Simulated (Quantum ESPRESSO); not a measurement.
Below: the infrared spectrum of LiF (Griceite), space group Fm-3m.

Method: DFT LDA, scalar-relativistic, plane waves, PseudoDojo norm-conserving pseudopotentials (Quantum ESPRESSO 7.5). Settings: cutoff 92 Ry, 12×12×12 k-mesh, fixed occupations, acoustic sum rule “simple”.

Degenerate modes summed, no LO-TO term. Lines of the infrared spectrum (strongest = 100):

| position (cm⁻¹) | lines merged | label | IR intensity, relative |
| --- | --- | --- | --- |
| 343 | 3 | T1u | 100 |

**Question.** What are the main numbers here, and why do they look so?

The strongest infrared line lies at 343 cm⁻¹ (T1u). 2 atoms give 3 optical modes at Γ; symmetry groups them and decides which can show, and 1 distinct line is stronger than 1 % of the strongest. The crystal has an inversion centre, so only odd (u) modes absorb infrared light.

Measured cost of this study's runs, whether or not they are used above (LDA, LiF, 2 atoms, k-mesh 12×12×12, cutoff 92 Ry), on shared hosts:

| program | run | q-mesh | hardware | wall time |
| --- | --- | --- | --- | --- |
| Quantum ESPRESSO's pw.x | SCF | – | 4 MPI ranks of Arm Neoverse V2 | 2.4 s |
| Quantum ESPRESSO's ph.x | phonons by linear response | 4×4×4 | 4 MPI ranks of Arm Neoverse V2 | 13 min |
| Quantum ESPRESSO's dynmat.x | zone-centre modes, IR and Raman | – | 1 thread of Arm Neoverse V2 | 0.47 s |

Each time is that of one step. Some steps read the files of earlier runs, which need not all be listed here.

[Hosts, paths, dates, database ids (printed as entryN), source tags and the programs' standing remarks are cut or masked in the printed files.]
